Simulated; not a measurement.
# V_O (+1) in a 96-atom cell of Cu2O (Pn-3m)

How does the lattice of Cu2O (Pn-3m) respond to V_O at charge +1, and which states lie at the filling edge? The model is a cell of 96 host atoms with 1 O taken out.

Program: an electronic-structure code. Level of theory: plane-wave PAW DFT, PBEsol; relaxation and single points of a defect supercell at fixed charge in a uniform background. Results are calculated unless marked as measured.

## (1) Starting point

The cell holds 95 atoms: 64 Cu and 31 O. Cell: a = 11.942 Å, b = 11.942 Å, c = 11.942 Å, α = 60.0°, β = 60.0°, γ = 60.0°. It derives from Cu2O (space group Pn-3m). Nearest the centre at fractional (0.500, 0.500, 0.500): Cu44 at 1.83 Å, Cu75 at 1.83 Å, Cu65 at 1.83 Å, Cu85 at 1.83 Å, Cu40 at 3.50 Å, Cu50 at 3.50 Å, Cu26 at 3.50 Å, Cu55 at 3.50 Å. The cell carries charge +1.

Screening for the image-charge correction: ε∞ = 9.75, ε0 = 10.68, computed on the host (DFPT, PBEsol).

The cell's shortest repeat is 11.9 Å.

Spin is on, and the cell's moment is fixed at 1 μB.

## (2) Relaxation, PBEsol

Each atom starts 0.05 Å or so off its site in a random direction: a symmetric start keeps its symmetry, and would miss off-centre moves and Jahn–Teller distortions. Forces are taken at one point at (¼, ¼, ¼). The cell holds 1 electron fewer than the neutral one, with a uniform background that keeps it neutral on the whole. The electron count is odd, so at least one spin is unpaired; this run locks the moment at 1 μB.

qp1_M1.relax/input.yaml reads:

```yaml
crystal:
  lattice:
    - [0.0, 4.2221223, 4.2221223]
    - [4.2221223, 0.0, 4.2221223]
    - [4.2221223, 4.2221223, 0.0]
  atoms:
    - { symbol: Cu, position: [0.125, 0.125, 0.125] }
    - { symbol: Cu, position: [0.625, 0.625, 0.625] }
    - { symbol: Cu, position: [0.125, 0.125, 0.625] }
    - { symbol: Cu, position: [0.625, 0.625, 0.125] }
    - { symbol: Cu, position: [0.125, 0.625, 0.125] }
    - { symbol: Cu, position: [0.625, 0.125, 0.625] }
    - { symbol: Cu, position: [0.125, 0.625, 0.625] }
    - { symbol: Cu, position: [0.625, 0.125, 0.125] }
    - { symbol: O, position: [0.0, 0.0, 0.0] }
    - { symbol: O, position: [0.5, 0.5, 0.5] }
    - { symbol: O, position: [0.25, 0.25, 0.25] }
    - { symbol: O, position: [0.75, 0.75, 0.75] }
  supercell: [2, 2, 2]
  defects: [{ vacancy: 92 }]
total_charge: 1
basis:
  ecutwfc: 420
  xc_grid: 2
hamiltonian:
  xc: pbesol
  pseudopotentials: { kind: paw, paw: { folder: soft_1 }, xc_functional: pbe }
kpoints:
  mp_grid: { grid: [1, 1, 1], shift: [0.25, 0.25, 0.25] }
magnetization:
  spin_polarized: true
  initial_magnetization: 1
  spin_locking: { lock_magnetization: hard }
scf:
  occupations: { method: fixed }
  max_iter: 60
output:
  forces: true
  charged_corrections: { epsilon: 9.75, static_epsilon: 10.68 }
relax:
  f_tol: 0.02
  max_steps: 80
  random_displacement: { amplitude: 0.05, seed: 2736 }
checkpoint:
  write: "../qp1_M1.relax.run"
  compress: false
  write_wavefunctions: true
  write_every: 100000
```

The run is started by

```
> dft run input.yaml --threads 32 --pin off --max-ram 56524MiB --backend cuda --events-out ev --progress --plain --runs-dir out --max-vram 78GiB
```

Numbers of over 12 decimals in the logs are rounded to 6 here.

What it wrote:

```text
Engine: dft, aarch64-unknown-linux-gnu
[...]
Pseudopotential: Cu, paw, valence charge 19, recommended cutoff 420 eV (normal), soft_1/Cu.paw
Pseudopotential: O, paw, valence charge 6, recommended cutoff 420 eV (normal), soft_1/O.paw
Functional definition: PBEsol
[...]
Crystal: 95 atoms, lattice volume = 1204.238 Å³
Basis set: ecut = 420 eV, 23505 PW (Γ), exchange–correlation on 160×160×160 points (8 copies of the dense FFT grid, shifted against one another)
Bands: 842, of which v1, the nominal top of the filled ones, is band 701 counted from 1 (700 counted from 0)
[...]
k-points: 1
[...]
Functional: x = pbesol(κ = 0.804, μ = 0.123457), c = pbesol(β = 0.046)
[...]
SCF 1 converged in 15 iterations: F = -439030.635041 eV  dr2 = 7.05e-6
[...]
relax step   1: F+E_penalty+E_count = -439030.63504084 eV  Δ(F+E_penalty+E_count) = +0.000e0 eV  max|allowed force component| = 1.562e0 eV/Å  Δτ_max = 0.0000 Å  (15 SCF iters, dr2 threshold 1.00e-5 eV [...]
[...]
SCF iter   1: F=—  HF=-439032.624003 eV  |F-HF|=—  |Δ(HF+E_count)|=         —  Δρ=5.11e-3 (↑5.04e-3 ↓5.11e-3)  dr2=5.83e-1  dr2_m=6.44e-4  M=1.000 μB ∫|m|=1.121 μB  β_m=0.30  ethr=4.12e-5  ⟨swp⟩=1.5   [...]
[...]
spin=Collinear: Resta preconditioning applied to the charge; magnetization (m = ρ↑ − ρ↓) channel mixes plain (no charge-response kernel on spin).
[...]
SCF 5 converged in 5 iterations: F = -439033.893399 eV  dr2 = 2.35e-8
[...]
SCF 6 converged in 11 iterations: F = -439033.894609 eV  dr2 = 6.95e-9
relax step   6: F+E_penalty+E_count = -439033.89460878 eV  Δ(F+E_penalty+E_count) = -1.210e-3 eV  max|allowed force component| = 1.375e-2 eV/Å  Δτ_max = 0.0137 Å  (11 SCF iters, accepted)
[...]
SCF converged after 11 iterations
[...]
```

The job ended after 14 s (1 × NVIDIA GB200 with 32 threads of Arm Neoverse V2, shared host; peak memory 3.7 GiB).

The steps of the relaxation:

```csv
step,energy less that of the first step (eV),largest force component (eV/Å)
1,0.0000,1.5621
2,-1.9092,1.1443
3,-3.2357,0.1285
4,-3.2584,0.0159
5,-3.2584,0.0159
6,-3.2596,0.0138
```

The atoms that moved most (Å, from the sites as typed, ahead of the random displacement, the mean shift of all atoms taken out):

```
atom      dx      dy      dz  length
Cu75   0.207   0.204  -0.184   0.344
Cu65   0.201  -0.187   0.205   0.343
Cu44  -0.186   0.204   0.201   0.341
Cu85  -0.184  -0.184  -0.189   0.322
 O83   0.139   0.139  -0.137   0.239
 O71   0.136  -0.139   0.138   0.238
 O47  -0.137   0.136   0.137   0.237
 O94  -0.127  -0.125  -0.126   0.218
```

The largest force component ends at 0.0138 eV/Å, within the tolerance of 0.02 eV/Å. The energy fell by 3.26 eV, counted from the randomly displaced start.

The atoms nearest to the centre after the run:

```
atom  distance (Å)
Cu75         1.484
Cu65         1.485
Cu44         1.489
Cu85         1.505
 O83         3.416
 O71         3.417
 O47         3.422
Cu79         3.428
Cu67         3.432
Cu78         3.433
Cu64         3.434
 O94         3.437
Cu42         3.438
Cu40         3.439
Cu55         3.448
Cu50         3.451
```

## (3) Single point on the relaxed structure

The relaxed structure is kept and the sampling changed to a 2×2×2 shifted mesh. This run also reports how far each state near the gap is spread, and the spin density at the nuclei.

The sampling is now a 2×2×2 shifted mesh.

qp1_M1.point/input.yaml reads:

```yaml
crystal:
  checkpoint: "../qp1_M1.relax.run"
  host: checkpoint
total_charge: 1
basis:
  ecutwfc: 420
  xc_grid: 2
hamiltonian:
  xc: pbesol
  pseudopotentials: { kind: paw, paw: { folder: soft_1 }, xc_functional: pbe }
kpoints:
  mp_grid: { grid: [2, 2, 2], shift: [0.5, 0.5, 0.5] }
magnetization:
  spin_polarized: true
  initial_magnetization: 1
  spin_locking: { lock_magnetization: hard }
scf:
  occupations: { method: fermi_dirac, width: 0.01 }
  max_iter: 60
output:
  forces: true
  eigenvalues: true
  charged_corrections:
    epsilon: 9.75
    static_epsilon: 10.68
    defect_position: [0.5, 0.5, 0.5]
  eigenstates: { localisation: true }
  populations: true
  efg: {}
  band_densities: [{ bands: [v1, v1] }, { bands: [c1, c1] }]
  write_density: true
  write_potential: true
  volumetric_format: npy
checkpoint:
  read: "../qp1_M1.relax.run"
  write: "../qp1_M1.point.run"
  compress: false
  write_wavefunctions: false
  write_every: 100000
```

What it wrote:

```text
crystal.checkpoint: the structure is that of <dir>, a `relax` run, at its step 6: its result, under pbesol at a charge of 1 e; 95 atoms read, 0 with a starting moment; crystal.structure_sha256 for thi [...]
[...]
Crystal: 95 atoms, lattice volume = 1204.238 Å³
Basis set: ecut = 420 eV, 23505 PW (Γ), exchange–correlation on 160×160×160 points (8 copies of the dense FFT grid, shifted against one another)
Bands: 842, of which v1, the nominal top of the filled ones, is band 701 counted from 1 (700 counted from 0)
[...]
SCF iter   2: F=—  HF=-439034.128140 eV  |F-HF|=—  |Δ(HF+E_count)|=   5.94e-3  Δρ=5.25e-4 (↑5.25e-4 ↓4.77e-4)  dr2=2.12e-3  dr2_m=2.07e-3  M=1.000 μB ∫|m|=1.089 μB  β_m=0.38  ethr=1.33e-6  ⟨swp⟩=2.2   [...]
[...]
SCF iter   4: F=—  HF=-439034.128281 eV  |F-HF|=—  |Δ(HF+E_count)|=   7.43e-3  Δρ=1.92e-4 (↑1.92e-4 ↓1.03e-4)  dr2=5.10e-4  dr2_m=5.23e-5  M=1.000 μB ∫|m|=1.089 μB  β_m=0.55  ethr=1.51e-7  ⟨swp⟩=2.0   [...]
[...]
SCF 1 converged in 14 iterations: F = -439034.129383 eV  dr2 = 5.68e-8
[...]
SCF converged after 14 iterations
[...]
--- Löwdin populations: 95 sites ---
[...]
spilling = 0.004559 (of n_electrons = 1401.000000)
--- Band densities, each state counted as filled ---
[...]
```

Elapsed: 15 s, on 1 × NVIDIA GB200 with 32 threads; peak memory 5.1 GiB.

Under PBEsol at a 2×2×2 shifted mesh the largest force component on this structure is 0.03 eV/Å.

States next to the filling edge at the first k-point, on the run's own zero (eigenstates.tsv). The participation number counts the atoms that a state is spread over, of 95; bands count from 0.

```csv
spin,band,energy (eV),occupation,participation,largest share on,share
down,694,10.484,1.00,47.2,Cu28,0.03
down,695,10.499,1.00,50.7,Cu37,0.06
down,696,10.499,1.00,50.6,Cu61,0.06
down,697,10.583,1.00,65.0,Cu86,0.04
down,698,10.611,1.00,70.9,Cu7,0.03
down,699,10.611,1.00,71.1,Cu6,0.03
down,700,10.832,0.00,64.9,Cu2,0.03
down,701,11.619,0.00,83.6,Cu1,0.02
down,702,12.179,0.00,64.1,Cu85,0.05
down,703,12.204,0.00,36.5,Cu44,0.08
down,704,12.205,0.00,36.6,Cu65,0.08
up,695,10.476,1.00,54.2,Cu37,0.05
up,696,10.476,1.00,54.0,Cu61,0.05
up,697,10.556,1.00,66.1,Cu86,0.04
up,698,10.597,1.00,71.1,Cu7,0.03
up,699,10.597,1.00,71.2,Cu6,0.03
up,700,10.804,1.00,65.6,Cu2,0.03
up,701,11.601,0.00,83.7,Cu1,0.02
up,702,12.165,0.00,65.3,Cu85,0.05
up,703,12.197,0.00,36.3,Cu44,0.08
up,704,12.198,0.00,36.4,Cu65,0.08
up,705,12.479,0.00,81.9,Cu42,0.02
```

The atoms' spheres hold 0.97 of the 1 μB, none over 0.03 μB.

Contact couplings A = (2/3) μ0 ge μB gN μN ρs / (2S h), for each element's most abundant magnetic isotope:

```
atom  isotope  distance from the centre (Å)  contact spin density (e/Å³)  A (MHz)
 Cu2     63Cu                          5.49                        0.357     62.7
Cu61     63Cu                          4.51                        0.213     37.5
Cu37     63Cu                          4.51                        0.213     37.5
Cu73     63Cu                          4.51                        0.213     37.4
Cu38     63Cu                          5.46                        0.205     36.1
Cu62     63Cu                          5.46                        0.205     36.0
Cu74     63Cu                          5.46                        0.204     35.9
Cu13     63Cu                          6.23                        0.203     35.6
Cu49     63Cu                          6.23                        0.202     35.6
Cu25     63Cu                          6.23                        0.202     35.6
```

From the caveats of place-levels on the PBEsol run of this state at a 2×2×2 shifted mesh, each cut to its opening words:

- charge +1 (1 μB): it parts from the run at its places by a charge that spreads by about 4.1 Å along one vector (1.7 Å or more is wide), by its potential at epsilon 9.75, taken [...]
- charge +1 (1 μB): a band-filling correction moves a carrier to the host's band edge, which changes its energy by -0.281 eV
- charge +1 (1 μB): its alignment with the host at atomic sites is doubtful: the mean over the far sites moves by +0.0663 eV from their farther parts to their nearer, more than [...]
- charge +1 (1 μB): its moments are held at its close (magnetization.spin_locking), by a field of 0.041 eV a Bohr magneton, and its energy and levels are of the state that this [...]

## (4) Results

| Property | Result |
| --- | --- |
| charge | +1 |
| total moment | 1.00 μB, locked in the input |
| energy gained in the first finished relaxation of this state as set up | 3.26 eV, from the randomly displaced start |
| largest displacement from the ideal sites | 0.34 Å |
| atoms nearest to the centre | Cu 1.48, Cu 1.49, Cu 1.49, Cu 1.51, O 3.42, O 3.42, O 3.42, Cu 3.43, Cu 3.43, Cu 3.43, Cu 3.43, O 3.44, Cu 3.44, Cu 3.44 Å |
| states at the filling edge | highest filled above lowest empty |

What this shows: At charge +1 the cell relaxes by 3.26 eV from its start (a figure that depends in part on that start) in its first finished relaxation; after the last one (PBEsol) atoms stand up to 0.34 Å from the ideal sites. place-levels (PBEsol) holds charge +1 at 1 μB, and puts (+2/+1) at 0.00 eV (with band filling) and (+1/0) at 0.00 eV (with band filling) above the valence top, with a gap of 0.56 eV. The energy fell by 3.260 eV from the randomly displaced start; against the sites as typed, Cu75 ends farthest off, by 0.34 Å, once the mean shift is taken out. Against a neutral run at the same places, place-levels reads the difference in charge as wide (4.11 Å where it is widest against the cell, wide from 1.69 Å); the carrier so read can be that of either run. Under PBEsol at a 2×2×2 shifted mesh, the highest filled level lies above the lowest empty one, over k-points or spin channels, under a smearing of 0.01 eV. Under PBEsol at a 2×2×2 shifted mesh, the place-levels run that reads this state adds a band-filling term of -0.28 eV, which it does where it finds carriers beyond a band edge of the host. Under PBEsol the spin or a carrier reads as spread out; as far as it is, those hyperfine couplings shrink as the cell grows and aren't those of a centre alone. Keep in mind: PBEsol makes the gap too small and tends to spread out bound carriers.

[Logs are printed without paths, hosts, clocks, repeated set-up lines and the standing remarks that a program may print on its own settings, such as how far it seeks lower states.]

[Hosts, paths, dates, database ids (printed as entryN), source tags and the programs' standing remarks are cut or masked in the printed files.]

[A defect's name tells the site on which it was built; relaxed atoms can leave that site.]

[For some hosts the program warned that the k-mesh of the response run may be too coarse for force constants and the static dielectric constant; such warnings are not shown here.]
